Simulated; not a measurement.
# The self-interstitial Zn_i (7-fold void) in Al2ZnS4 (Fd-3m) at charge −1, part 2 of 2

How does the lattice of Al2ZnS4 (Fd-3m) respond to Zn_i (7-fold void) at charge −1, and which states lie at the filling edge? The model is a cell of 56 host atoms with 1 Zn put in.

Plane-wave PAW DFT, PBEsol; relaxation and single points of a defect supercell at fixed charge in a uniform background.

So far: The structure; Relaxing the atoms, PBEsol.

### 3. Single point

Level of this step: plane-wave PAW DFT, PBEsol; single point of a charged defect supercell on the structure relaxed with PBEsol; PAW set soft_1.

Defect states can disperse in a cell of this size, so the energy is taken again at a 2×2×2 shifted mesh, on the relaxed structure. This run also reports how far each state near the gap is spread, and the spin density at the nuclei.

The sampling is now a 2×2×2 shifted mesh.

File qm1_M1.point/input.yaml:

```yaml
crystal:
  checkpoint: "../qm1_M1.relax_smeared.run"
  host: checkpoint
total_charge: -1
basis:
  ecutwfc: 420
  xc_grid: 2
hamiltonian:
  xc: pbesol
  pseudopotentials: { kind: paw, paw: { folder: soft_1 }, xc_functional: pbe }
kpoints:
  mp_grid: { grid: [2, 2, 2], shift: [0.5, 0.5, 0.5] }
magnetization:
  spin_polarized: true
  initial_magnetization: 1
  spin_locking: { lock_magnetization: hard }
scf:
  occupations: { method: fermi_dirac, width: 0.01 }
  max_iter: 80
output:
  forces: true
  eigenvalues: true
  charged_corrections:
    epsilon: 6.54
    static_epsilon: 11.03
    defect_position: [0.490625, 0.25, 0.25]
  eigenstates: { localisation: true }
  populations: true
  efg: {}
  band_densities: [{ bands: [v1, v1] }, { bands: [c1, c1] }]
  write_density: true
  write_potential: true
  volumetric_format: npy
  elf: true
checkpoint:
  read: "../qm1_M1.relax_smeared.run"
  write: "../qm1_M1.point.run"
  compress: false
  write_wavefunctions: false
  write_every: 100000
```

On the command line:

```console
$ dft run input.yaml --threads 4 --pin off --max-ram 7536MiB --backend cpu --events-out ev --progress --plain --runs-dir out
```

Numbers of over 12 decimals in the logs are rounded to 6 here.

The log of the run:

```text
[...]
crystal.checkpoint: the structure is that of <dir>, a `relax` run, at its step 29: its result, under pbesol at a charge of -1 e; 57 atoms read, 0 with a starting moment; crystal.structure_sha256 for this input is
[...]
Crystal: 57 atoms, lattice volume = 992.076 Å³
Basis set: ecut = 420 eV, 19381 PW (Γ), exchange–correlation on 144×144×144 points (8 copies of the dense FFT grid, shifted against one another)
Bands: 232, of which v1, the nominal top of the filled ones, is band 175 counted from 1 (174 counted from 0)
Symmetry: 1 space group operations
[...]
k-points: 4 of 8 (time reversal used)
[...]
Stability of the state it starts from, as read at its close in the collinear treatment: not read negative (Ritz values of 1 − χ₀K, real part plus size of imaginary part, from 1.1 to 1.6, by its mixing steps under no symmetry); [...]
Starting moments: Σ|m| = 1 μB on 57 of 57 sites; this step starts from the density that it was given
[...]
iter 1 solved again at ethr=8.91e-5 eV; its pass at ethr=3.10e-3 eV (dr2=3.11e-1 eV) is discarded
[...]
SCF iter  10: F=-66285.585765 eV  HF=-66285.585765 eV  |F-HF|=4.74e-9  |Δ(HF+E_count)|=   2.95e-8  Δρ=6.44e-7 (↑6.44e-7 ↓6.44e-7)  dr2=1.41e-8  dr2_m=1.67e-11  M=1.000 μB ∫|m|=1.040 μB  ethr=2.87e-11  ⟨swp⟩=18.0  Hψ=17149  notcnv=0
SCF 1 converged in 10 iterations: F = -66285.585765 eV  dr2 = 1.41e-8
[...]
SCF converged after 10 iterations
[...]
Magnetization: 1.0000 μB (175.0000 up, 174.0000 down)
Absolute magnetization: 1.0428 μB (∫|ρ↑−ρ↓|, with the PAW one-centre terms)
[...]
Per-site moments (μB) at R_I (Å): [(0.00531759, 0.980138), (0.00658874, 0.976691), (0.00532421, 0.980178), [... 54 left out ...]
Free energy (F): -66285.585765 eV
[...]
Internal energy: -66285.585765 eV  (E = F + TS)
E sigma→0 (E₀):  -66285.585765 eV
Entropy (-TS):   -0.000000 eV (-0.000 meV/atom)
Fermi energy:    8.801344 (↑ 9.002155, ↓ 8.654185) eV
[...]
--- Forces (eV/Å), atoms counted from 1 ---
  atom   1  Al    -0.02130430    -0.08749078    -0.05169476
  atom   2  Al    -0.05645173     0.12638202     0.05748975
  [... 8 atoms left out ...]
  atom  11  Al    -0.06955000    -0.00101653     0.09078015
  [... 3 atoms left out ...]
  atom  15  Al    -0.05382226    -0.08788535    -0.01984470
  [... 1 atom left out ...]
  atom  17  Zn    -0.03283928    -0.11126693    -0.03145969
  [... 5 atoms left out ...]
  atom  23  Zn    -0.16993265     0.04673733    -0.16951675
  atom  24  Zn    -0.02112272    -0.13908676     0.02047794
  atom  25  S      0.13493620     0.00034990    -0.12964825
  [... 7 atoms left out ...]
  atom  33  S     -0.02663995     0.16339081    -0.02640786
  [... 9 atoms left out ...]
  atom  43  S      0.00837124     0.00233823    -0.01419788
  [... 3 atoms left out ...]
  atom  47  S      0.11322399     0.01281534    -0.07433076
  [... 9 atoms left out ...]
  atom  57  Zn     0.03157979    -0.11125987     0.03086596
  max |Σ_I F_I| component: 9.77e-6 eV/Å
--- PAW observables at the nuclei: V_zz in 10²¹ V/m², potentials from the cell's mean, atoms counted from 1 ---
  [... 20 lines on atoms farther from the defect left out ...]
  atom  11  Al V_zz =    -0.358432   η = 0.2862   by run symmetry: allowed
            electrostatic potential = -1228.159880 V   contact ρ = 10086.256691 e/Å³   contact ρ_s (e/Å³): all electrons +0.634029, valence +0.642635
  [... 6 lines on atoms farther from the defect left out ...]
  atom  15  Al V_zz =    -0.532313   η = 0.1945   by run symmetry: allowed
[...]
atom  17  Zn V_zz =    -2.893406   η = 0.5722   by run symmetry: allowed
[...]
atom  23  Zn V_zz =    -2.915621   η = 0.0663   by run symmetry: allowed
[...]
atom  24  Zn V_zz =    -0.372418   η = 0.3344   by run symmetry: allowed
[...]
atom  25  S  V_zz =    -3.899598   η = 0.7089   by run symmetry: allowed
[...]
atom  33  S  V_zz =    +4.050810   η = 0.8445   by run symmetry: allowed
[...]
atom  43  S  V_zz =    +3.032192   η = 0.1197   by run symmetry: allowed
[...]
atom  47  S  V_zz =    +3.667201   η = 0.5291   by run symmetry: allowed
[...]
atom  57  Zn V_zz =    -2.892841   η = 0.5653   by run symmetry: allowed
[...]
--- Charged-cell corrections in eV (Makov–Payne, q = -1.000 e, ε = 6.540 of the electrons, 11.030 with the ions) ---
[...]
E_corr1          = +0.313185  (monopole, q²α_M/2εL)
  F Makov-Payne    = n/a  (the rows are of the electrons' constant alone; dft place-levels tells what screens the charge)
[...]
--- Band table (eV; the first three rows and the last of 8) ---
[...]
[... further k-points left out ...]
--- Löwdin populations: 57 sites ---
  site symbol       q [e]    m [muB]
     0     Al      2.5892     0.0146
     1     Al      2.5919     0.0181
  [... 8 atoms left out ...]
    10     Al      2.6390     0.0325
  [... 3 atoms left out ...]
    14     Al      2.5892     0.0146
  [... 1 atom left out ...]
    16     Zn     11.0503     0.1060
  [... 5 atoms left out ...]
    22     Zn     10.7054     0.0049
    23     Zn     10.6955     0.0022
    24      S      6.4837     0.0322
  [... 7 atoms left out ...]
    32      S      6.4499     0.0106
  [... 9 atoms left out ...]
    42      S      6.4469     0.0057
  [... 3 atoms left out ...]
    46      S      6.4660     0.0106
  [... 9 atoms left out ...]
    56     Zn     11.0511     0.1056
  spilling = 0.011163 (of n_electrons = 349.000000)
--- Band densities, each state counted as filled ---
  window                                       electrons  max residual (eV)  cut levels
  bands: [v1, v1]                    1.000000 + 1.000000             1.3e-4           0
  bands: [c1, c1]                    1.000000 + 1.000000             8.2e-5           0
```

Elapsed: 2.9 min, on 4 threads of Arm Neoverse V2, shared host; peak memory 4.6 GiB.

Under PBEsol at a 2×2×2 shifted mesh the largest force component on this structure is 0.17 eV/Å, so it isn't at rest in these settings.

From eigenstates.tsv, first k-point; energies on the run's zero. The participation number counts the atoms that a state is spread over, of 57; bands count from 0.

| spin | band | energy (eV) | occupation | participation | largest share on | share |
| --- | --- | --- | --- | --- | --- | --- |
| down | 168 | 6.162 | 1.00 | 36.0 | S42 | 0.04 |
| down | 169 | 6.177 | 1.00 | 34.2 | S32 | 0.06 |
| down | 170 | 6.183 | 1.00 | 35.6 | S45 | 0.04 |
| down | 171 | 6.292 | 1.00 | 42.4 | S29 | 0.04 |
| down | 172 | 6.312 | 1.00 | 38.5 | S49 | 0.06 |
| down | 173 | 8.372 | 1.00 | 23.0 | Zn17 | 0.15 |
| down | 174 | 8.817 | 0.00 | 26.7 | Zn57 | 0.14 |
| down | 175 | 9.438 | 0.00 | 42.0 | Al4 | 0.04 |
| down | 176 | 9.669 | 0.00 | 43.6 | Zn57 | 0.07 |
| down | 177 | 9.893 | 0.00 | 46.7 | Zn17 | 0.06 |
| down | 178 | 9.963 | 0.00 | 28.6 | Al5 | 0.07 |
| up | 169 | 6.166 | 1.00 | 34.2 | S32 | 0.06 |
| up | 170 | 6.173 | 1.00 | 35.7 | S49 | 0.04 |
| up | 171 | 6.284 | 1.00 | 42.4 | S29 | 0.04 |
| up | 172 | 6.299 | 1.00 | 38.6 | S35 | 0.06 |
| up | 173 | 8.287 | 1.00 | 22.1 | Zn17 | 0.16 |
| up | 174 | 8.721 | 1.00 | 24.9 | Zn57 | 0.15 |
| up | 175 | 9.420 | 0.00 | 42.0 | Al4 | 0.04 |
| up | 176 | 9.619 | 0.00 | 44.4 | Zn57 | 0.07 |
| up | 177 | 9.851 | 0.00 | 45.9 | Zn17 | 0.06 |
| up | 178 | 9.925 | 0.00 | 28.4 | Al5 | 0.07 |
| up | 179 | 9.983 | 0.00 | 43.8 | Zn21 | 0.05 |

Under PBEsol at the first k-point of a 2×2×2 shifted mesh, the highest filled state is spin up, spread over 25 of 57 atoms, and the lowest empty one, 0.10 eV above it, is spin down, spread over 27 of 57 atoms.

Löwdin populations of the atoms near the centre, and their excess over far atoms of the same element, which can also hold differences between inequivalent host sites (the log counts sites from 0):

| atom | distance from the centre (Å) | electrons | excess |
| --- | --- | --- | --- |
| Zn57 | 1.88 | 11.051 | 0.354 |
| S25 | 2.15 | 6.484 | 0.037 |
| S47 | 2.19 | 6.466 | 0.019 |
| S33 | 2.20 | 6.450 | 0.003 |
| S43 | 2.21 | 6.447 | 0.000 |
| Al11 | 2.25 | 2.639 | 0.041 |
| Al15 | 2.31 | 2.589 | -0.009 |
| Zn23 | 3.56 | 10.705 | 0.009 |

The largest moments in the atoms' spheres: Zn17 0.05, Zn57 0.05, S53 0.02, S25 0.02, Al10 0.02, Al6 0.02 μB.

Isotropic hyperfine couplings from the contact spin densities (Fermi contact term with core polarisation, no dipolar part), the largest:

| atom | isotope | distance from the centre (Å) | contact spin density (e/Å³) | A (MHz) |
| --- | --- | --- | --- | --- |
| Zn17 | 67Zn | 3.62 | 7.47 | 310.4 |
| Zn57 | 67Zn | 1.88 | 7.45 | 309.3 |
| Al10 | 27Al | 5.38 | 0.693 | 119.7 |
| Al6 | 27Al | 4.14 | 0.689 | 119.1 |
| Al9 | 27Al | 5.37 | 0.634 | 109.5 |
| Al11 | 27Al | 2.25 | 0.634 | 109.5 |
| Al7 | 27Al | 4.23 | 0.630 | 108.9 |
| Al5 | 27Al | 4.11 | 0.630 | 108.8 |
| Al2 | 27Al | 4.11 | 0.384 | 66.3 |
| Al14 | 27Al | 5.38 | 0.383 | 66.2 |

Spin density in the bc plane at fractional x = 0.491, through the centre, with atoms of Zn within 0.45 Å of it.

Ten even steps from '_' (-0.02 × 1e-2 e/Å³) to '@' (1.85 × 1e-2 e/Å³), each cell a mean:
```
____....____________________..__________________________
________________________________________________________
________________________________________________________
________________________________________________________
______....______________________________________________
________..______________________________________________
________________________________________________________
________________________________________________________
________________________________________________________
________________________________________________________
..____________________________________________________..
@@::........__________________________________________==
==..::----::..__________________________________....__..
__..--++++--::..________________________________....____
__::--++++==::..________________________________..______
__..--==++--::__________________________________________
__..::----::..__________________________________________
____........____________________________________________
________________________________________________________
________________________________________________________
____....________________________________________________
__..::::..______________________________________________
__..::::..______________________________________________
__........__________________..__________________________
```
Columns run along b (10.0 Å), rows up along c (10.0 Å). Atoms in or near the plane, at fractional coordinates: Zn at (0.00, 0.50), Zn at (0.51, 0.00).

ELF in the bc plane at fractional x = 0.491, through the centre, with atoms of Zn within 0.45 Å of it. It is the smooth field of the valence electrons, not physical close to the nuclei.

Ten even steps from '0' (0.00) to '9' (0.89), each cell a mean:
```
0112210001221000111000134421
1246641124542111222101378862
1379962136764211233211599974
1368852135664211233201489973
1134421023442100111100256642
0011110001211000011000012210
0123321001221001344200001000
1246652124664214788620012210
1367763137986225899841123321
1246653126875224899731023221
0123321012432112566420012210
0011100001221000122100001110
0011100013554200122100022210
1122211137887412466411245421
1223221148998523698621367642
1122221137997412688521367642
0011111014664211344210244421
0001100001111000111100012110
0123310000100001233210012210
1367752002221002466421256641
2589973113432113577531379852
2589973012332112466521368752
1256641001221001234210134421
0112210000111000111000012110
```
Columns run along b (10.0 Å), rows up along c (10.0 Å). Atoms in or near the plane, at fractional coordinates: Zn at (0.00, 0.50), Zn at (0.51, 0.00).

Valence density in the bc plane at fractional x = 0.491, through the centre, with atoms of Zn within 0.45 Å of it. It is the smooth field of the valence electrons, not physical close to the nuclei.

Ten steps, logarithmic in the rise over the least value, from '0' (0 e/Å³) to '9' (25 e/Å³), each cell a mean:
```
0000000000013686210000001100
0011100000111232100000012210
0111110001111110000000112211
0011110000110000000000012211
0001000000000000000000001100
0000000000000000000000000000
0000000000000000000000000000
0001100000111001111100000000
0011110001111001222100000000
2111100001111001222100000011
6421000000110000111100000125
9621000000000000000000000148
7521000000111000000000000136
2211000001221100111000001112
0001100011222101111100011111
0000100001221100111100011100
0000000000111000000000000000
0000000000000000000000000000
0000000000000000000000000000
0011110000000000011000001100
0122210000000000111000011110
0122210000001111111000011110
0011100000012454210000001100
0000000000013797310000000000
```
Columns run along b (10.0 Å), rows up along c (10.0 Å). Atoms in or near the plane, at fractional coordinates: Zn at (0.00, 0.50), Zn at (0.51, 0.00).

From the caveats of place-levels on the PBEsol run of this state at a 2×2×2 shifted mesh, each cut to its opening words:

- charge −1 (1 μB): it parts from the run at its places by a charge that spreads by about 2.9 Å along one vector (1.7 Å or more is wide), by its potential at epsilon 6.54, taken [...]
- charge −1 (1 μB): its alignment with the host at atomic sites is doubtful: a part of the defect, Zn at [0.1528, 0.1656, 0.1486], stands 3.62 Å off the defect's place or the [...]
- charge −1 (1 μB): the host's ions (past the first shell or, of a walk that freed a part, those that it held) aren't shown at rest: they stand up to 0.075 Å off their sites, 1.33 [...]
- charge −1 (1 μB): its sublattices stand up to 0.0477 Å off the host's, which by the two runs' forces adds about +0.01 eV to its energy against the host's, and moves the band [...]
- charge −1 (1 μB): its displacements don't fall off away from the defect: farther atoms stand 0.047 Å off the host's places

### 4. Outcome

- charge: −1
- total moment: 1.00 μB, locked in the input
- energy gained in the first finished relaxation of this state as set up: 4.32 eV, from the start as set up
- largest displacement from the places given at the start: 1.88 Å
- neighbours of Zn57: S 2.30, S 2.41, S 2.41, Zn 2.71, S 2.84, S 2.84, Zn 2.86 Å
- highest filled state at the first k-point: spin up, spread over 25 of 57 atoms
- lowest empty state at the first k-point: 0.10 eV above it, spin down, spread over 27 of 57 atoms

**Reading.** At charge −1 the cell relaxes by 4.32 eV from its start (a figure that depends in part on that start) in its first finished relaxation; after the last one (PBEsol) atoms stand up to 1.88 Å from the places given at the start; at the first k-point the highest filled state is spread over 25 of 57 atoms and the lowest empty one lies 0.10 eV above it. place-levels (PBEsol) holds charge −1 at 1 μB. The energy fell by 4.318 eV from the randomly displaced start; against the sites as typed, Zn57 ends farthest off, by 1.88 Å. Zn57 ends 1.88 Å from where it was put, so the defect's name tells the start alone. Against a neutral run at the same places, place-levels reads the difference in charge as wide (2.88 Å where it is widest against the cell, wide from 1.73 Å); the carrier so read can be that of either run. Under PBEsol the spin or a carrier reads as spread out; as far as it is, those hyperfine couplings shrink as the cell grows and aren't those of a centre alone. What this leaves open: PBEsol makes the gap too small and tends to spread out bound carriers; force components of up to 0.17 eV/Å remain in a run at the final settings.

[Logs are printed without paths, hosts, clocks, repeated set-up lines and the standing remarks that a program may print on its own settings, such as how far it seeks lower states.]

[Hosts, paths, dates, database ids (printed as entryN), source tags and the programs' standing remarks are cut or masked in the printed files.]

[A defect's name tells the site on which it was built; relaxed atoms can leave that site.]

[For some hosts the program warned that the k-mesh of the response run may be too coarse for force constants and the static dielectric constant; such warnings are not shown here.]
